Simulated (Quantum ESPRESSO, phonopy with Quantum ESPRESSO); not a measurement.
# Be2C (Fm-3m): a volume series of phonon spectra, part 8 of 10

Wanted: mode Grüneisen parameters of Be2C and a free-energy fit over volumes.

Measurements to reproduce:
- heat capacity C_P per formula unit 43.3 J/mol/K near room temperature (given in “High-Throughput Prediction of Finite-Temperature Properties using the Quasi-Harmonic Approximation”, 2016, arXiv:1603.06924)

Quantum ESPRESSO 7.5; DFT PBE+D3(BJ), scalar-relativistic, plane waves, GBRV ultrasoft pseudopotentials.

So far. Step 15 (Ground state at this cell, V/V0 0.985): The run ends at a pressure of 3.27 GPa. Step 17 (Born charges and dielectric tensor): The Born charges sum to zero within 0.021 e; the rest is removed before use. Acoustic frequencies in this log differ from zero by the error of the sum rule, which ph.x does not impose.

The database entry behind the starting cell differs from later determinations by our own check (0.1 to 0.3 % short, probably kX units), so it need not match the best structure at ambient conditions.

## (19) Phonons, V/V0 0.985

This step: DFT PBE+D3(BJ), scalar-relativistic, plane waves, GBRV ultrasoft pseudopotentials (phonopy with Quantum ESPRESSO 4.10.0 / 7.5).

Elapsed: 25 min, on 4 threads of Arm Neoverse V2, shared host.

Phonopy, LO-TO term from ph.x's tensors. Phonon branches along the path, in cm⁻¹:

```
    point  branch 1  branch 2  branch 3  branch 4  branch 5  branch 6  branch 7  branch 8  branch 9
        Γ         0         0         0       699       699       742       742       742       983
  halfway       308       308       555       620       662       662       779       779       997
        X       440       440       447       665       665       764       764       844       993
  halfway       434       451       476       652       687       763       766       833       975
        U       439       481       526       613       739       755       769       803       932
jump to K       439       481       526       613       739       755       769       803       932
  halfway       333       375       542       640       650       741       759       759       943
        Γ         0         0         0       699       699       742       742       742       983
  halfway       298       298       466       681       681       732       732       741       959
        L       445       445       650       650       657       718       718       838       840
  halfway       463       478       562       634       687       714       804       819       866
        W       408       489       606       606       667       773       773       868       882
  halfway       417       475       495       667       672       746       795       823       958
        X       440       440       447       665       665       764       764       844       993
```

The phonon branches as a text plot (rows in cm⁻¹):

```
    983 |****************        ***********                  ***
    941 |                **     *           ***              *
    900 |                  *****               **       *****
    858 |            **                          ***********   **
    816 |          **  ****                       ******    ***
    774 |  **************************           *    *  **** ****
    732 |**              ********************************   ***
    690 |*****        ***   **   **  **********   ********   **
    649 |    ************     *******          *********  *******
    607 |     **         ** ****               *  ***   ***
    565 |     ****         ***               **      ****  **
    523 |         *      *****  *
    481 |          **  ****                 *       ***********
    439 |    *     ************* **             *****  **     ***
    398 |         *           **               *         *****
    356 |       **              *          * **
    314 |  ** **                *  **       *
    272 |                        **
    230 |    *                           ***
    188 |                          **
    147 | ***                        *   **
    105 | *                          *  *
     63 |                               *
     21 |*                            **
         Γ           X  U|K            Γ         L        W     X
```

No mode is imaginary beyond numerical noise along the path. The highest zone-centre mode (no LO–TO term) moved by +1.8 % for a volume change of -1.5 %.

The time given is that of the 2 pw.x runs on displaced cells behind this step.

## (20) Self-consistent run, V/V0 1.03

A tight ground state at this cell gives the energy of this member; its pressure is the stress at this cutoff, which can carry an offset from the finite basis.

This step: DFT PBE+D3(BJ), scalar-relativistic, plane waves, GBRV ultrasoft pseudopotentials (Quantum ESPRESSO 7.5).

System of this step: Be2C. The structure is cubic, space group Fm-3m (No. 225). Conventional cell: a = 4.320 Å, b = 4.320 Å, c = 4.320 Å, α = 90.00°, β = 90.00°, γ = 90.00°. Be has 4 C at 1.87 Å nearest. Nearest to C lie 8 Be at 1.87 Å. Farther neighbours are not listed.

Input file scf.in:

```
&CONTROL
  calculation = 'scf'
  prefix      = 'x'
  outdir      = './tmp'
  pseudo_dir  = './pseudo'
  tprnfor     = .true.
  tstress     = .true.
/
&SYSTEM
  ibrav           = 0
  nat             = 3
  ntyp            = 2
  ecutwfc         = 45.0
  ecutrho         = 270.0
  occupations     = 'fixed'
  nbnd            = 8
  vdw_corr        = 'grimme-d3'
  dftd3_version   = 4
  dftd3_threebody = .false.
/
&ELECTRONS
  conv_thr         = 1.0d-12
  mixing_beta      = 0.7
  electron_maxstep = 100
/
ATOMIC_SPECIES
 Be      9.0122  Be.upf
 C      12.0110  C.upf
CELL_PARAMETERS angstrom
     0.000000000    2.160075754    2.160075754
     2.160075754    0.000000000    2.160075754
     2.160075754    2.160075754    0.000000000
ATOMIC_POSITIONS crystal
 Be     0.250000000   0.250000000   0.250000000
 Be     0.750000000   0.750000000   0.750000000
 C      0.000000000   0.000000000   0.000000000
K_POINTS automatic
 12 12 12 0 0 0
```

The run is started by

```sh
$ OMP_NUM_THREADS=1 mpirun -n 4 pw.x -nk 4 -in scf.in > scf.out
```

What it wrote:

```text
[banner, memory and clock lines left out]
Program PWSCF v.7.5

     Message from routine setup:
     using ibrav=0 with symmetry is DISCOURAGED, use correct ibrav instead

     G-vector sticks info

     bravais-lattice index     =            0
     lattice parameter (alat)  =       5.7728  a.u.
     unit-cell volume          =     136.0296 (a.u.)^3
     number of atoms/cell      =            3
     number of atomic types    =            2
     number of electrons       =        12.00
[...]
atom    3 type  2   force =    -0.00000000    0.00000000    0.00000000

     Total force =     0.000000     Total SCF correction =     0.000000

     Computing stress (Cartesian axis) and pressure

          total   stress  (Ry/bohr**3)                   (kbar)     P=      -60.50
  -0.00041129   0.00000000   0.00000000          -60.50        0.00        0.00
  -0.00000000  -0.00041129   0.00000000           -0.00      -60.50        0.00
   0.00000000   0.00000000  -0.00041129            0.00        0.00      -60.50

     XML data file, charge density, pseudopotentials, collected wavefunctions
[key lines of the parts left out:]
!    total energy              =     -68.10408232 Ry
convergence has been achieved in  13 iterations
```

It took 2.8 s on 4 MPI ranks; 11 s of CPU time.

The run ends at a pressure of -6.05 GPa.

## (21) Ph1.030 field d3hess

Input file d3hess.in:

```
&INPUT
  prefix = 'x'
  outdir = './tmp'
  step   = 0.001
/
```

The run is started by

```sh
$ d3hess.x -in d3hess.in > d3hess.out
```

What it wrote:

```text
[banner, memory and clock lines left out]
Program d3hess v.7.5

     ./tmp/x.save/

     IMPORTANT: XC functional enforced from input :
     Exchange-correlation= PBE
                           (   1   4   3   4   0   0   0)
     Any further DFT definition will be discarded
     Please, verify this is what you really want

     G-vector sticks info

     Differentiation step:           0.001000000000
     DFT-D3 version:    4
     DFT-D3 threebody: F
     Using a general (and memory consuming) algorithm for any q

 |G(force)| =   2.2494794110304323E-002  supercell gradient
[...]
|H(unit cell)| =   1.2150529914836402E-007
     Displacement step:    3   3  -1

 |G(force)| =   2.0612198418136513E-002  supercell gradient
 |G(force)| =   6.6347895719693742E-008  supercell gradient for atoms in the unit cell
 |G(force)| =   6.6347895719693742E-008  unit cell gradient
     Displacement step:    3   3   1

 |G(force)| =   2.0612577839308116E-002  supercell gradient
 |G(force)| =   7.0057787707413144E-008  supercell gradient for atoms in the unit cell
 |G(force)| =   7.0057787707413144E-008  unit cell gradient
 |H(unit cell)| =   1.2150529915647949E-007

     Writing Hessian on file: ./tmp/x.hess

Note: The following floating-point exceptions are signalling: IEEE_UNDERFLOW_FLAG
```

Wall time 4 s (1 thread).

## (22) Born charges and dielectric tensor

In a polar crystal the Born charges and ε∞ give the long-range dipole term that a finite supercell misses. They are those of this k-mesh and were not tested on a denser one; where the gap is small they converge slowly, and the LO modes with them.

Input file ph.in:

```
phonons
&INPUTPH
  prefix = 'x'
  outdir = './tmp'
  fildyn = 'x.dyn'
  tr2_ph = 1.0d-18
  epsil  = .true.
/
0.000000000 0.000000000 0.000000000
```

scf.in is that of step 20.

The run is started by

```sh
$ OMP_NUM_THREADS=1 mpirun -n 4 ph.x -nk 4 -in ph.in > ph.out
```

What it wrote:

```text
[banner, memory and clock lines left out]
Program PHONON v.7.5

     ./tmp/x.save/

     IMPORTANT: XC functional enforced from input :
     Exchange-correlation= PBE
                           (   1   4   3   4   0   0   0)
     Any further DFT definition will be discarded
     Please, verify this is what you really want

     G-vector sticks info

     Reading collected, re-writing distributed wavefunctions in ./tmp/

     Number and degeneracy of irreps per q-point
       N         xq(1)         xq(2)         xq(3)   N irreps
[...]
freq (    1) =      -1.206304 [THz] =     -40.237968 [cm-1]
     freq (    2) =      -1.206304 [THz] =     -40.237968 [cm-1]
     freq (    3) =      -1.206304 [THz] =     -40.237968 [cm-1]
[...]
freq (    8) =      21.032631 [THz] =     701.573054 [cm-1]
     freq (    9) =      21.032631 [THz] =     701.573054 [cm-1]
 **************************************************************************

     Mode symmetry, O_h (m-3m)  point group:

     freq (   1-   3) =        -40.2  [cm-1]   --> T_1u G_15  G_4- I
     freq (   4-   6) =        645.1  [cm-1]   --> T_1u G_15  G_4- I
     freq (   7-   9) =        701.6  [cm-1]   --> T_2g G_25' G_5+ R
```

The job ended after 44 s (4 MPI ranks).

ε∞:

```
6.95 0.00 0.00
0.00 6.95 0.00
0.00 0.00 6.95
```

The Born charges sum to zero within 0.019 e; the rest is removed before use. Acoustic frequencies in this log differ from zero by the error of the sum rule, which ph.x does not impose.

## (23) A displaced supercell

One atom (for the harmonic constants) or a pair of atoms (for the cubic ones) is moved by a few hundredths of an ångström; the forces on all atoms give a column of force constants. The threshold is tight because the forces are small.

System of this step: Be2C. The cell holds 81 atoms: 54 Be and 27 C. Cell: a = 9.164 Å, b = 9.164 Å, c = 9.164 Å, α = 60.0°, β = 60.0°, γ = 60.0°. It derives from Be2C, repeated 3×3×3.

Input file disp-00001.in:

```
&CONTROL
  calculation = 'scf'
  prefix      = 'x'
  outdir      = './tmp'
  pseudo_dir  = './pseudo'
  tprnfor     = .true.
  disk_io     = 'none'
/
&SYSTEM
  ibrav           = 0
  nat             = 81
  ntyp            = 2
  ecutwfc         = 45.0
  ecutrho         = 270.0
  occupations     = 'fixed'
  nbnd            = 164
  vdw_corr        = 'grimme-d3'
  dftd3_version   = 4
  dftd3_threebody = .false.
/
&ELECTRONS
  conv_thr         = 1.0d-11
  mixing_beta      = 0.7
  electron_maxstep = 100
/
ATOMIC_SPECIES
 Be      9.0122  Be.upf
 C      12.0110  C.upf
CELL_PARAMETERS angstrom
     0.000000000    6.480227262    6.480227262
     6.480227262    0.000000000    6.480227262
     6.480227262    6.480227262    0.000000000
ATOMIC_POSITIONS crystal
 Be     0.085515685   0.083333333   0.083333333
 Be     0.416666667   0.083333333   0.083333333
 Be     0.750000000   0.083333333   0.083333333
 Be     0.083333333   0.416666667   0.083333333
 Be     0.416666667   0.416666667   0.083333333
 Be     0.750000000   0.416666667   0.083333333
 Be     0.083333333   0.750000000   0.083333333
 Be     0.416666667   0.750000000   0.083333333
 Be     0.750000000   0.750000000   0.083333333
 Be     0.083333333   0.083333333   0.416666667
 Be     0.416666667   0.083333333   0.416666667
 Be     0.750000000   0.083333333   0.416666667
 Be     0.083333333   0.416666667   0.416666667
 Be     0.416666667   0.416666667   0.416666667
 Be     0.750000000   0.416666667   0.416666667
 Be     0.083333333   0.750000000   0.416666667
 Be     0.416666667   0.750000000   0.416666667
 Be     0.750000000   0.750000000   0.416666667
 Be     0.083333333   0.083333333   0.750000000
 Be     0.416666667   0.083333333   0.750000000
 Be     0.750000000   0.083333333   0.750000000
 Be     0.083333333   0.416666667   0.750000000
 Be     0.416666667   0.416666667   0.750000000
 Be     0.750000000   0.416666667   0.750000000
 Be     0.083333333   0.750000000   0.750000000
 Be     0.416666667   0.750000000   0.750000000
 Be     0.750000000   0.750000000   0.750000000
 Be     0.250000000   0.250000000   0.250000000
 Be     0.583333333   0.250000000   0.250000000
 Be     0.916666667   0.250000000   0.250000000
 Be     0.250000000   0.583333333   0.250000000
 Be     0.583333333   0.583333333   0.250000000
 Be     0.916666667   0.583333333   0.250000000
 Be     0.250000000   0.916666667   0.250000000
 Be     0.583333333   0.916666667   0.250000000
 Be     0.916666667   0.916666667   0.250000000
 Be     0.250000000   0.250000000   0.583333333
 Be     0.583333333   0.250000000   0.583333333
 Be     0.916666667   0.250000000   0.583333333
 Be     0.250000000   0.583333333   0.583333333
 Be     0.583333333   0.583333333   0.583333333
 Be     0.916666667   0.583333333   0.583333333
 Be     0.250000000   0.916666667   0.583333333
 Be     0.583333333   0.916666667   0.583333333
 Be     0.916666667   0.916666667   0.583333333
 Be     0.250000000   0.250000000   0.916666667
 Be     0.583333333   0.250000000   0.916666667
 Be     0.916666667   0.250000000   0.916666667
 Be     0.250000000   0.583333333   0.916666667
 Be     0.583333333   0.583333333   0.916666667
 Be     0.916666667   0.583333333   0.916666667
 Be     0.250000000   0.916666667   0.916666667
 Be     0.583333333   0.916666667   0.916666667
 Be     0.916666667   0.916666667   0.916666667
 C      0.000000000   0.000000000   0.000000000
 C      0.333333333   0.000000000   0.000000000
 C      0.666666667   0.000000000   0.000000000
 C      0.000000000   0.333333333   0.000000000
 C      0.333333333   0.333333333   0.000000000
 C      0.666666667   0.333333333   0.000000000
 C      0.000000000   0.666666667   0.000000000
 C      0.333333333   0.666666667   0.000000000
 C      0.666666667   0.666666667   0.000000000
 C      0.000000000   0.000000000   0.333333333
 C      0.333333333   0.000000000   0.333333333
 C      0.666666667   0.000000000   0.333333333
 C      0.000000000   0.333333333   0.333333333
 C      0.333333333   0.333333333   0.333333333
 C      0.666666667   0.333333333   0.333333333
 C      0.000000000   0.666666667   0.333333333
 C      0.333333333   0.666666667   0.333333333
 C      0.666666667   0.666666667   0.333333333
 C      0.000000000   0.000000000   0.666666667
 C      0.333333333   0.000000000   0.666666667
 C      0.666666667   0.000000000   0.666666667
 C      0.000000000   0.333333333   0.666666667
 C      0.333333333   0.333333333   0.666666667
 C      0.666666667   0.333333333   0.666666667
 C      0.000000000   0.666666667   0.666666667
 C      0.333333333   0.666666667   0.666666667
 C      0.666666667   0.666666667   0.666666667
K_POINTS automatic
 3 3 3 0 0 0
```

The run is started by

```sh
$ OMP_NUM_THREADS=1 mpirun -n 2 pw.x -nk 2 -in disp-00001.in > disp-00001.out
```

What it wrote:

```text
[banner, memory and clock lines left out]
Program PWSCF v.7.5

     Message from routine setup:
     using ibrav=0 with symmetry is DISCOURAGED, use correct ibrav instead

     G-vector sticks info

     bravais-lattice index     =            0
     lattice parameter (alat)  =      17.3183  a.u.
     unit-cell volume          =    3672.8002 (a.u.)^3
     number of atoms/cell      =           81
     number of atomic types    =            2
     number of electrons       =       324.00
[...]
atom    1 type  1   force =     0.00018417   -0.00714039   -0.00714039
     atom    2 type  1   force =     0.00013442    0.00051214    0.00051214
     atom    3 type  1   force =    -0.00013484    0.00050633    0.00050633
[...]
atom   80 type  2   force =    -0.00005611    0.00000068    0.00000068
     atom   81 type  2   force =     0.00005618    0.00000015    0.00000015

     Total force =     0.011479     Total SCF correction =     0.000005
     Message from routine punch:
     Nothing written, as per user request (disk_io='none')
[key lines of the parts left out:]
!    total energy              =   -1838.80970237 Ry
convergence has been achieved in  16 iterations
```

The job ended after 22 min (2 MPI ranks).

## (24) Phonons, V/V0 1.03

This step: DFT PBE+D3(BJ), scalar-relativistic, plane waves, GBRV ultrasoft pseudopotentials (phonopy with Quantum ESPRESSO 4.10.0 / 7.5).

It took 22 min on 4 threads.

No mode is imaginary beyond numerical noise along the path. The highest zone-centre mode (no LO–TO term) moved by -3.7 % for a volume change of +3.0 %.

The time given is that of the 2 pw.x runs on displaced cells behind this step.

## (25) Ground state at this cell, V/V0 0.97

A tight ground state at this cell gives the energy of this member; its pressure is the stress at this cutoff, which can carry an offset from the finite basis.

This step: DFT PBE+D3(BJ), scalar-relativistic, plane waves, GBRV ultrasoft pseudopotentials (Quantum ESPRESSO 7.5).

System of this step: Be2C. Symmetry: Fm-3m, No. 225, cubic system. Conventional cell: a = 4.235 Å, b = 4.235 Å, c = 4.235 Å, α = 90.00°, β = 90.00°, γ = 90.00°. Nearest to Be lie 4 C at 1.83 Å. Nearest to C lie 8 Be at 1.83 Å. Farther neighbours are not listed.

scf.in: that of step 22 with these lines changed.

```diff
@@ -29,5 +29,5 @@
 CELL_PARAMETERS angstrom
-     0.000000000    2.160075754    2.160075754
-     2.160075754    0.000000000    2.160075754
-     2.160075754    2.160075754    0.000000000
+     0.000000000    2.117290678    2.117290678
+     2.117290678    0.000000000    2.117290678
+     2.117290678    2.117290678    0.000000000
 ATOMIC_POSITIONS crystal
```

The run is started by

```sh
$ OMP_NUM_THREADS=1 mpirun -n 4 pw.x -nk 4 -in scf.in > scf.out
```

What it wrote:

```text
[banner, memory and clock lines left out]
Program PWSCF v.7.5

     Message from routine setup:
     using ibrav=0 with symmetry is DISCOURAGED, use correct ibrav instead

     G-vector sticks info

     bravais-lattice index     =            0
     lattice parameter (alat)  =       5.6584  a.u.
     unit-cell volume          =     128.1056 (a.u.)^3
     number of atoms/cell      =            3
     number of atomic types    =            2
     number of electrons       =        12.00
[...]
atom    3 type  2   force =    -0.00000000   -0.00000000    0.00000000

     Total force =     0.000000     Total SCF correction =     0.000000

     Computing stress (Cartesian axis) and pressure

          total   stress  (Ry/bohr**3)                   (kbar)     P=       68.23
   0.00046380   0.00000000  -0.00000000           68.23        0.00       -0.00
   0.00000000   0.00046380   0.00000000            0.00       68.23        0.00
  -0.00000000  -0.00000000   0.00046380           -0.00       -0.00       68.23

     XML data file, charge density, pseudopotentials, collected wavefunctions
[key lines of the parts left out:]
!    total energy              =     -68.10394567 Ry
convergence has been achieved in  13 iterations
```

The job ended after 2.6 s (4 MPI ranks).

The run ends at a pressure of 6.82 GPa.

## (26) Ph0.970 field d3hess

d3hess.in is that of step 21.

The run is started by

```sh
$ d3hess.x -in d3hess.in > d3hess.out
```

What it wrote:

```text
[banner, memory and clock lines left out]
Program d3hess v.7.5

     ./tmp/x.save/

     IMPORTANT: XC functional enforced from input :
     Exchange-correlation= PBE
                           (   1   4   3   4   0   0   0)
     Any further DFT definition will be discarded
     Please, verify this is what you really want

     G-vector sticks info

     Differentiation step:           0.001000000000
     DFT-D3 version:    4
     DFT-D3 threebody: F
     Using a general (and memory consuming) algorithm for any q

 |G(force)| =   2.3860553432808164E-002  supercell gradient
[...]
|H(unit cell)| =   1.6749259236419815E-007
     Displacement step:    3   3  -1

 |G(force)| =   2.1986445418632997E-002  supercell gradient
 |G(force)| =   9.0193383204527982E-008  supercell gradient for atoms in the unit cell
 |G(force)| =   9.0193383204527982E-008  unit cell gradient
     Displacement step:    3   3   1

 |G(force)| =   2.1986839418444936E-002  supercell gradient
 |G(force)| =   9.4274350166025115E-008  supercell gradient for atoms in the unit cell
 |G(force)| =   9.4274350166025115E-008  unit cell gradient
 |H(unit cell)| =   1.6749259235767449E-007

     Writing Hessian on file: ./tmp/x.hess

Note: The following floating-point exceptions are signalling: IEEE_UNDERFLOW_FLAG
```

It took 4 s on 1 thread.

(Part 8 of 10 ends here.)

[Logs are printed without paths, hosts, clocks, repeated set-up lines and the standing remarks that a program may print on its own settings, such as how far it seeks lower states.]

[Hosts, paths, dates, database ids (printed as entryN), source tags and the programs' standing remarks are cut or masked in the printed files.]

[A step with changed settings may run another functional than the one named; its input shows which.]

[Of the runs on displaced cells, only some may be shown.]
